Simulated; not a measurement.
# Surface bands of Cu(100), 15 layers

Which states of Cu(100), 15 layers live at the surface?

Method: plane-wave DFT, LDA, built-in PAW, in the first sound run; inputs show where later runs differ.

**Measured values to reproduce.**

For Cu (clean (100) face, a compiled value), “Anisotropic work function of elemental crystals” (2019, arxiv:1902.07811) quotes earlier work: work function (clean (100) face, a compiled value) 4.73 eV.

## (1) Set-up

The cell holds 15 atoms: 15 Cu. Cell: a = 2.553 Å, b = 2.553 Å, c = 43.270 Å, α = 90.0°, β = 90.0°, γ = 90.0°. Vacuum lies along c.

## (2) Relaxation

The structure is relaxed first, because levels and dipoles at a surface follow the positions of the outer atoms.

input.yaml

```yaml
crystal:
  lattice:
    - [2.5526554801, 0.0, 0.0]
    - [0.0, 2.5526554801, 0.0]
    - [0.0, 0.0, 43.27]
  atoms:
    - { symbol: Cu, position: [0.0, 0.0, 0.2079963023] }
    - { symbol: Cu, position: [0.5, 0.5, 0.2497111162] }
    - { symbol: Cu, position: [0.0, 0.0, 0.2914259302] }
    - { symbol: Cu, position: [0.5, 0.5, 0.3331407442] }
    - { symbol: Cu, position: [0.0, 0.0, 0.3748555581] }
    - { symbol: Cu, position: [0.5, 0.5, 0.4165703721] }
    - { symbol: Cu, position: [0.0, 0.0, 0.458285186] }
    - { symbol: Cu, position: [0.5, 0.5, 0.5] }
    - { symbol: Cu, position: [0.0, 0.0, 0.541714814] }
    - { symbol: Cu, position: [0.5, 0.5, 0.5834296279] }
    - { symbol: Cu, position: [0.0, 0.0, 0.6251444419] }
    - { symbol: Cu, position: [0.5, 0.5, 0.6668592558] }
    - { symbol: Cu, position: [0.0, 0.0, 0.7085740698] }
    - { symbol: Cu, position: [0.5, 0.5, 0.7502888838] }
    - { symbol: Cu, position: [0.0, 0.0, 0.7920036977] }
kpoints:
  mp_grid: { grid: [16, 16, 1] }
hamiltonian:
  xc: lda
scf:
  occupations: { method: fermi_dirac, width: 0.1 }
  convergence: { dr2_threshold: 1.0e-08 }
efield:
  axis: 3
  dipole_correction: true
  ramp_position: 0.97
  ramp_width: 0.06
relax:
  f_tol: 0.01
  max_steps: 60
  constraints: [{ sites: [3, 4, 5, 6, 7, 8, 9, 10, 11] }]
output:
  write_potential: true
  write_density: true
  volumetric_format: npy
```

Run with:

```sh
> dft run input.yaml --threads 4 --pin off --max-ram 12288MiB --backend cpu --events-out ev --progress --plain --runs-dir out
```

Numbers of over 12 decimals in the logs are rounded to 6 here.

Output:

```text
Engine: dft, aarch64-unknown-linux-gnu
Pseudopotentials: kind: paw
Pseudopotential: Cu, paw, valence charge 19, recommended cutoff 420 eV (normal), Cu.paw
Functional definition: SPW92
  exchange = slater_x
  correlation = pw_c
Crystal: 15 atoms, lattice volume = 281.949 Å³
Basis set: ecut = 420 eV, 5549 PW (Γ)
Bands: 171, of which v1, the nominal top of the filled ones, is band 143 counted from 1 (142 counted from 0)
Symmetry: 8 space group operations
k-points: 45 of 256
Non-local potential: Cu, projectors of the file, l = 0: 3, l = 1: 2, l = 2: 3, l = 3: 1
PAW form: soft (Blöchl's): semilocal exchange-correlation on the pseudo side does not see the compensation charge
PAW frozen core: Cu, regenerated for the run's functional, and the local potential with it (the file was generated under x = pbe(κ = 0.804, μ = 0.219515), c = pbe(β = 0.066725))
PAW one-centre angular grid: Cu, 590 points (default); XC on 64 Gauss nodes
Initial density: superposition of atomic densities (neutral atoms: chi_scale 0, normalization atom), corrected by the library's trained network
Initial wavefunctions: pseudopotential atomic-orbital guess
Functional: x = slater, c = lda
SCF iter   1: F=—  HF=-98333.807568 eV  |F-HF|=—  |Δ(HF+E_count)|=         —  Δρ=1.93e-2  dr2=1.37e0  ethr=1.77e-3  p=0.000 e·Å  D=7.55e-13 V/Å  ΔV_dip=-0.00 eV  dr2_dipole=3.42e-7  V_vac-E_F(+/−)=4.71/4.71 eV  ⟨swp⟩=6.4  Hψ=29316  notcnv=0  defer=335
efield: sawtooth ramp at fractional position 0.9700 (set: `efield.ramp_position`, or a place that a band, a saddle search or an elastic batch's reference lends), width 0.0600; the density the first Hamiltonian is built on has a dipole p = 0.000 e·Å; the dipole correction subtracts the counter field D = 7.55e-13 V/Å, which shifts the + side's vacuum level by -0.00 eV against the − side's; the planar-averaged density in the ramp window peaks in size at 5.3e-5 e/Å³
preconditioner: auto → LDOS  [metal: Δε(μ)=0.013 eV  Ē_g=9.235 eV  σ=0.100 eV  W_gap=0.03  n_scr=104 (ndim 8)  ℏωp=28.4 eV  f_vac=0.359  D(μ)=4.86/eV (n_scr^D=24)  β→1.0]
SCF iter   2: F=—  HF=-98334.912756 eV  |F-HF|=—  |Δ(HF+E_count)|=    1.11e0  Δρ=5.44e-2  dr2=4.45e0  ethr=4.80e-4  p=0.000 e·Å  D=9.31e-7 V/Å  ΔV_dip=-0.00 eV  dr2_dipole=1.96e-7  V_vac-E_F(+/−)=5.07/5.07 eV  ⟨swp⟩=2.9  Hψ=17059  notcnv=0  defer=701  recentre
SCF iter   3: F=—  HF=-98333.697609 eV  |F-HF|=—  |Δ(HF+E_count)|=    1.22e0  Δρ=5.70e-3  dr2=7.91e-2  ethr=4.80e-4  p=0.000 e·Å  D=3.25e-7 V/Å  ΔV_dip=-0.00 eV  dr2_dipole=1.04e-7  V_vac-E_F(+/−)=4.86/4.86 eV  ⟨swp⟩=2.7  Hψ=14697  notcnv=0  defer=705
SCF iter   4: F=—  HF=-98333.685383 eV  |F-HF|=—  |Δ(HF+E_count)|=   1.22e-2  Δρ=1.65e-3  dr2=6.10e-3  ethr=2.78e-5  p=-0.000 e·Å  D=-1.18e-7 V/Å  ΔV_dip=0.00 eV  dr2_dipole=1.21e-8  V_vac-E_F(+/−)=4.92/4.92 eV  ⟨swp⟩=2.4  Hψ=12278  notcnv=0  defer=703
SCF iter   5: F=—  HF=-98333.684475 eV  |F-HF|=—  |Δ(HF+E_count)|=   9.08e-4  Δρ=2.82e-4  dr2=2.49e-4  ethr=2.14e-6  p=-0.000 e·Å  D=-1.30e-7 V/Å  ΔV_dip=0.00 eV  dr2_dipole=2.38e-8  V_vac-E_F(+/−)=4.91/4.91 eV  ⟨swp⟩=2.5  Hψ=10958  notcnv=0  defer=703
SCF iter   6: F=—  HF=-98333.684523 eV  |F-HF|=—  |Δ(HF+E_count)|=   4.85e-5  Δρ=1.55e-4  dr2=4.17e-5  ethr=8.72e-8  p=-0.000 e·Å  D=-8.75e-9 V/Å  ΔV_dip=0.00 eV  dr2_dipole=8.80e-9  V_vac-E_F(+/−)=4.91/4.91 eV  ⟨swp⟩=2.4  Hψ=11121  notcnv=0  defer=703
SCF iter   7: F=—  HF=-98333.684565 eV  |F-HF|=—  |Δ(HF+E_count)|=   4.18e-5  Δρ=7.83e-5  dr2=1.35e-5  ethr=1.46e-8  p=0.000 e·Å  D=1.28e-7 V/Å  ΔV_dip=-0.00 eV  dr2_dipole=2.54e-10  V_vac-E_F(+/−)=4.91/4.91 eV  ⟨swp⟩=2.1  Hψ=10357  notcnv=0  defer=703
SCF iter   8: F=—  HF=-98333.684580 eV  |F-HF|=—  |Δ(HF+E_count)|=   1.47e-5  Δρ=2.40e-5  dr2=1.53e-6  ethr=4.74e-9  p=-0.000 e·Å  D=-5.82e-9 V/Å  ΔV_dip=0.00 eV  dr2_dipole=1.44e-10  V_vac-E_F(+/−)=4.91/4.91 eV  ⟨swp⟩=2.0  Hψ=10660  notcnv=0  defer=705
SCF iter   9: F=—  HF=-98333.684580 eV  |F-HF|=—  |Δ(HF+E_count)|=   7.88e-8  Δρ=8.06e-6  dr2=2.57e-7  ethr=5.36e-10  p=0.000 e·Å  D=4.51e-8 V/Å  ΔV_dip=-0.00 eV  dr2_dipole=2.73e-12  V_vac-E_F(+/−)=4.91/4.91 eV  ⟨swp⟩=2.3  Hψ=10960  notcnv=0  defer=705
SCF iter  10: F=—  HF=-98333.684580 eV  |F-HF|=—  |Δ(HF+E_count)|=   2.89e-7  Δρ=6.85e-6  dr2=1.90e-7  ethr=9.02e-11  p=-0.000 e·Å  D=-1.46e-8 V/Å  ΔV_dip=0.00 eV  dr2_dipole=4.16e-11  V_vac-E_F(+/−)=4.92/4.92 eV  ⟨swp⟩=2.0  Hψ=10727  notcnv=0  defer=705
SCF iter  11: F=-98333.684580 eV  HF=-98333.684580 eV  |F-HF|=1.79e-9  |Δ(HF+E_count)|=   8.26e-8  Δρ=1.77e-6  dr2=6.75e-9  ethr=3.51e-12  p=0.000 e·Å  D=2.27e-8 V/Å  ΔV_dip=-0.00 eV  dr2_dipole=6.58e-12  V_vac-E_F(+/−)=4.92/4.92 eV  ⟨swp⟩=9.0  Hψ=57734  notcnv=0
SCF 1 converged in 11 iterations: F = -98333.684580 eV  dr2 = 6.75e-9
  greatest PAW one-centre occupation: 1.000 electrons in one spin orbital (limit 2), on the Cu atom at site 14 (counted from 0), in its partial waves of l = 0
relax step   1: F+E_penalty+E_count = -98333.68458020 eV  Δ(F+E_penalty+E_count) = +0.000e0 eV  max|allowed force component| = 6.965e-1 eV/Å  Δτ_max = 0.0000 Å  (11 SCF iters, accepted)
Initial density: handed on by an earlier stage of this run
Initial wavefunctions: those handed on with the density
iter 1 solved again at ethr=2.92e-4 eV; its pass at ethr=3.10e-3 eV (dr2=8.31e-1 eV) is discarded
SCF iter   1: F=—  HF=-98333.981994 eV  |F-HF|=—  |Δ(HF+E_count)|=         —  Δρ=1.72e-2  dr2=7.24e-1  ethr=2.92e-4  p=0.000 e·Å  D=2.26e-8 V/Å  ΔV_dip=-0.00 eV  dr2_dipole=2.35e-10  V_vac-E_F(+/−)=4.89/4.89 eV  ⟨swp⟩=1.7  Hψ=29530  notcnv=0  defer=563
efield: sawtooth ramp at fractional position 0.9700 (set: `efield.ramp_position`, or a place that a band, a saddle search or an elastic batch's reference lends), width 0.0600; the density the first Hamiltonian is built on has a dipole p = 0.000 e·Å; the dipole correction subtracts the counter field D = 2.26e-8 V/Å, which shifts the + side's vacuum level by -0.00 eV against the − side's; the planar-averaged density in the ramp window peaks in size at 4.7e-5 e/Å³
preconditioner: auto → LDOS  [metal: Δε(μ)=0.039 eV  Ē_g=9.421 eV  σ=0.100 eV  W_gap=0.10  n_scr=104 (ndim 8)  ℏωp=28.4 eV  f_vac=0.366  D(μ)=4.60/eV (n_scr^D=22)  β→1.0]
SCF iter   2: F=—  HF=-98334.143385 eV  |F-HF|=—  |Δ(HF+E_count)|=   1.61e-1  Δρ=2.78e-2  dr2=1.38e0  ethr=2.54e-4  p=-0.000 e·Å  D=-7.05e-7 V/Å  ΔV_dip=0.00 eV  dr2_dipole=4.75e-11  V_vac-E_F(+/−)=5.20/5.20 eV  ⟨swp⟩=3.0  Hψ=15186  notcnv=0  defer=563  recentre
[...]
preconditioner: auto → LDOS  [metal: Δε(μ)=0.006 eV  Ē_g=9.556 eV  σ=0.100 eV  W_gap=0.01  n_scr=104 (ndim 8)  ℏωp=28.4 eV  f_vac=0.378  D(μ)=4.42/eV (n_scr^D=22)  β→1.0]
SCF iter   2: F=—  HF=-98333.931573 eV  |F-HF|=—  |Δ(HF+E_count)|=   1.56e-2  Δρ=3.63e-3  dr2=3.96e-2  ethr=1.51e-5  p=0.000 e·Å  D=2.87e-7 V/Å  ΔV_dip=-0.00 eV  dr2_dipole=4.02e-13  V_vac-E_F(+/−)=4.84/4.84 eV  ⟨swp⟩=3.0  Hψ=17171  notcnv=0  defer=739
SCF iter   3: F=—  HF=-98333.936294 eV  |F-HF|=—  |Δ(HF+E_count)|=   4.72e-3  Δρ=5.68e-3  dr2=5.77e-2  ethr=1.39e-5  p=0.000 e·Å  D=1.90e-7 V/Å  ΔV_dip=-0.00 eV  dr2_dipole=1.94e-10  V_vac-E_F(+/−)=4.93/4.93 eV  ⟨swp⟩=2.8  Hψ=13634  notcnv=0  defer=739
SCF iter   4: F=—  HF=-98333.928512 eV  |F-HF|=—  |Δ(HF+E_count)|=   7.78e-3  Δρ=2.95e-3  dr2=1.54e-2  ethr=1.39e-5  p=0.000 e·Å  D=1.36e-7 V/Å  ΔV_dip=-0.00 eV  dr2_dipole=1.87e-10  V_vac-E_F(+/−)=4.91/4.91 eV  ⟨swp⟩=2.0  Hψ=9578  notcnv=0  defer=735
SCF iter   5: F=—  HF=-98333.925725 eV  |F-HF|=—  |Δ(HF+E_count)|=   2.79e-3  Δρ=8.65e-4  dr2=1.57e-3  ethr=5.42e-6  p=0.000 e·Å  D=1.70e-7 V/Å  ΔV_dip=-0.00 eV  dr2_dipole=3.70e-11  V_vac-E_F(+/−)=4.89/4.89 eV  ⟨swp⟩=2.0  Hψ=10299  notcnv=0  defer=734
SCF iter   6: F=—  HF=-98333.925428 eV  |F-HF|=—  |Δ(HF+E_count)|=   2.97e-4  Δρ=1.46e-4  dr2=7.75e-5  ethr=5.50e-7  p=0.000 e·Å  D=1.05e-7 V/Å  ΔV_dip=-0.00 eV  dr2_dipole=8.65e-12  V_vac-E_F(+/−)=4.89/4.89 eV  ⟨swp⟩=2.2  Hψ=12093  notcnv=0  defer=734
SCF iter   7: F=—  HF=-98333.925432 eV  |F-HF|=—  |Δ(HF+E_count)|=   4.10e-6  Δρ=4.21e-5  dr2=3.97e-6  ethr=2.72e-8  p=0.000 e·Å  D=5.85e-8 V/Å  ΔV_dip=-0.00 eV  dr2_dipole=2.27e-12  V_vac-E_F(+/−)=4.89/4.89 eV  ⟨swp⟩=2.4  Hψ=12094  notcnv=0  defer=734
SCF iter   8: F=—  HF=-98333.925423 eV  |F-HF|=—  |Δ(HF+E_count)|=   8.79e-6  Δρ=2.28e-5  dr2=1.15e-6  ethr=1.39e-9  p=0.000 e·Å  D=3.90e-8 V/Å  ΔV_dip=-0.00 eV  dr2_dipole=4.08e-12  V_vac-E_F(+/−)=4.88/4.88 eV  ⟨swp⟩=2.4  Hψ=12700  notcnv=0  defer=729
SCF iter   9: F=—  HF=-98333.925423 eV  |F-HF|=—  |Δ(HF+E_count)|=   3.11e-7  Δρ=7.77e-6  dr2=1.44e-7  ethr=4.05e-10  p=0.000 e·Å  D=2.71e-8 V/Å  ΔV_dip=-0.00 eV  dr2_dipole=5.25e-14  V_vac-E_F(+/−)=4.88/4.88 eV  ⟨swp⟩=2.1  Hψ=10330  notcnv=0  defer=726
SCF iter  10: F=—  HF=-98333.925424 eV  |F-HF|=—  |Δ(HF+E_count)|=   2.30e-7  Δρ=3.46e-6  dr2=2.80e-8  ethr=5.04e-11  p=0.000 e·Å  D=1.34e-8 V/Å  ΔV_dip=-0.00 eV  dr2_dipole=4.72e-12  V_vac-E_F(+/−)=4.88/4.88 eV  ⟨swp⟩=2.0  Hψ=10686  notcnv=0  defer=726
SCF iter  11: F=—  HF=-98333.925424 eV  |F-HF|=—  |Δ(HF+E_count)|=   1.47e-8  Δρ=2.56e-6  dr2=1.10e-8  ethr=3.51e-12  p=0.000 e·Å  D=8.41e-9 V/Å  ΔV_dip=-0.00 eV  dr2_dipole=6.80e-13  V_vac-E_F(+/−)=4.88/4.88 eV  ⟨swp⟩=9.7  Hψ=53758  notcnv=0
SCF iter  12: F=-98333.925424 eV  HF=-98333.925424 eV  |F-HF|=2.04e-9  |Δ(HF+E_count)|=  3.06e-10  Δρ=4.66e-7  dr2=5.74e-10  ethr=3.51e-12  p=0.000 e·Å  D=4.69e-9 V/Å  ΔV_dip=-0.00 eV  dr2_dipole=1.97e-13  V_vac-E_F(+/−)=4.88/4.88 eV  ⟨swp⟩=8.7  Hψ=48142  notcnv=0
SCF 5 converged in 12 iterations: F = -98333.925424 eV  dr2 = 5.74e-10
relax step   5: F+E_penalty+E_count = -98333.92542371 eV  Δ(F+E_penalty+E_count) = -4.028e-3 eV  max|allowed force component| = 2.182e-3 eV/Å  Δτ_max = 0.0424 Å  (12 SCF iters, accepted)
NSCF: frozen V_eff on 45 k-points
the band table was solved once a step of the walk had ended and its energy, with any forces and stress, was formed, with the checks that follow a solve (32693 applications of the Hamiltonian). They found nothing against the state; the energy, forces and stress were not computed again (output.eigenvalues in the input reference)
WARN: The output density's exchange-correlation potential varies sharply where the density is thin. Do not read a vacuum level from v_tot or v_xc, or from such a field of the output density. On a cell that repeats whose density bears no net charge and no dipole along the vacuum's axis use v_es (v_loc + v_h of the components); under efield.dipole_correction with no amplitude use v_es + v_field, which holds any externa [...]
SCF converged after 12 iterations
Free energy (F): -98333.925424 eV
Harris-Foulkes:  -98333.925424 eV  (|F-HF|=2.04e-9)
Internal energy: -98333.778419 eV  (E = F + TS)
E sigma→0 (E₀):  -98333.851922 eV
Entropy (-TS):   -0.147004 eV (-9.800 meV/atom)
Fermi energy:    8.475975 eV
Dipole field:    D = -0.000000 V/Å  (p = -0.000001 e·Å, saw-weighted, corrected)
Work function:   Φ+ = 4.8842 eV   Φ− = 4.8842 eV
Levels:          The Fermi level and band energies are counted from a zero that moves with the ramp; work functions are not
--- Per-component energies (eV) ---
  E_band       = -7709.022825
  E_kinetic    = 4511.949317
  E_local      = -1277935.216712  (includes V_loc(G=0)·N_el)
  E_nonlocal   = 5913.550995
  E_hartree    = 634158.497081
  E_xc         = -1337.849764
  E_vxc        = -1735.128877  (∫ρ·V_xc dr)
  E_paw        = -23899.034924  (= ΣΔE_a)
  E_vpaw       = -6781.182134  (= ΣTr[D̂ρ^β])
  E_aug_tail   = 0.003179  (compensation charges beyond the density's cutoff)
  E_efield     = 0.000000  (sawtooth field / dipole correction)
  E_vefield    = -0.000000  (∫n·V_field dr)
  E_ewald      = 560247.577506
  E_core_change = 6.744901  (= ΣΔE_core)
  E_smearing   = -0.147004  (= −TS)
  E_closure    = 0.000000  (closes the sum)
  Σ components = -98333.925424   (vs F -98333.925424, Δ=0.00e0)
--- Forces (eV/Å), atoms counted from 1 ---
  atom   1  Cu     0.00000000     0.00000000     0.00021040
  atom   2  Cu    -0.00000000     0.00000000    -0.00203197
  atom   3  Cu    -0.00000000     0.00000000    -0.00218201
  atom   4  Cu     0.00000000     0.00000000     0.48239769
  atom   5  Cu    -0.00000000     0.00000000     0.01796509
  atom   6  Cu    -0.00000000     0.00000000     0.00326693
  atom   7  Cu     0.00000000     0.00000000    -0.00469786
  atom   8  Cu     0.00000000     0.00000000     0.00000002
  atom   9  Cu    -0.00000000     0.00000000     0.00469786
  atom  10  Cu     0.00000000     0.00000000    -0.00326698
  atom  11  Cu     0.00000000     0.00000000    -0.01796511
  atom  12  Cu    -0.00000000     0.00000000    -0.48239820
  atom  13  Cu     0.00000000     0.00000000     0.00218193
  atom  14  Cu     0.00000000     0.00000000     0.00203213
  atom  15  Cu     0.00000000     0.00000000    -0.00020988
  max |Σ_I F_I| component: 4.34e-8 eV/Å
--- Band table (eV; the first three rows and the last of 45) ---
  k-point 0: bands = [... 139 lower, 6.8897, 6.9378, 6.9378, 6.9534, 6.9534, 6.9810, 6.9810, 7.4617, ... 24 higher]
  k-point 1: bands = [... 139 lower, 6.8470, 6.8981, 6.9004, 6.9237, 6.9741, 6.9836, 7.0943, 7.7305, ... 24 higher]
  k-point 2: bands = [... 139 lower, 6.8621, 6.8935, 6.9271, 6.9800, 6.9803, 7.0256, 7.5597, 8.2419, ... 24 higher]
  k-point 44: bands = [... 139 lower, 10.6809, 10.6809, 11.3888, 11.3888, 12.1390, 12.1390, 12.9089, 12.9089, ... 24 higher]
--- Relaxed structure (5 steps of the walk, 4 accepted, 0 SCFs on fresh bases) ---
  F+E_penalty+E_count = -98333.92542371 eV   max|allowed force component| = 2.182e-3 eV/Å
  atoms:
    - { symbol: Cu, position: [0, 0.0, 0.217085] }
    - { symbol: Cu, position: [0.5, 0.5, 0.254873] }
    - { symbol: Cu, position: [0, 0.0, 0.294179] }
    - { symbol: Cu, position: [0.5, 0.5, 0.333141] }
    - { symbol: Cu, position: [0.0, 0.0, 0.374856] }
    - { symbol: Cu, position: [0.5, 0.5, 0.416570] }
    - { symbol: Cu, position: [0.0, 0.0, 0.458285] }
    - { symbol: Cu, position: [0.5, 0.5, 0.500000] }
    - { symbol: Cu, position: [0.0, 0.0, 0.541715] }
    - { symbol: Cu, position: [0.5, 0.5, 0.583430] }
    - { symbol: Cu, position: [0.0, 0.0, 0.625144] }
    - { symbol: Cu, position: [0.5, 0.5, 0.666859] }
    - { symbol: Cu, position: [0, 0.0, 0.705821] }
    - { symbol: Cu, position: [0.5, 0.5, 0.745127] }
    - { symbol: Cu, position: [0, 0.0, 0.782915] }
```

Elapsed: 12 min, on 4 threads of Arm Neoverse V1, shared host; peak memory 2.2 GiB.

Step by step:

```csv
step,energy less that of the first step (eV),largest force component (eV/Å)
1,0.0000,0.6965
2,-0.1493,0.4624
3,-0.2368,0.0831
4,-0.2346,0.1272
5,-0.2408,0.0022
```

Relaxation step 4 was tried and not accepted.

The run keeps the 8 symmetry operations that it works with, so distortions that break them were not tested.

The atoms that moved most (Å):

```csv
atom,dx,dy,dz,length
Cu15,0.000,0.000,-0.393,0.393
Cu1,0.000,0.000,0.393,0.393
Cu14,0.000,0.000,-0.223,0.223
Cu2,0.000,0.000,0.223,0.223
Cu13,0.000,0.000,-0.119,0.119
Cu3,0.000,0.000,0.119,0.119
```

Numbers from this step:

| Quantity | Value |
| --- | --- |
| energy at zero smearing | -98333.8519 eV |
| work function, upper face | 4.884 eV |

The relaxation took 5 steps and lowered the energy by 0.24 eV; the largest force on the free atoms ends at 0.0022 eV/Å.

The work function of the upper face is 4.88 eV.

(Part 1 of 3 ends here.)

[Logs are printed without paths, hosts, clocks, repeated set-up lines and the standing remarks that a program may print on its own settings, such as how far it seeks lower states.]

[Hosts, paths, dates, database ids (printed as entryN), source tags and the programs' standing remarks are cut or masked in the printed files.]

[Maps of the electrostatic potential energy from the program leave out the sawtooth potential of an applied field or a dipole correction, so their vacuum need not be flat; planar profiles and work functions include it.]
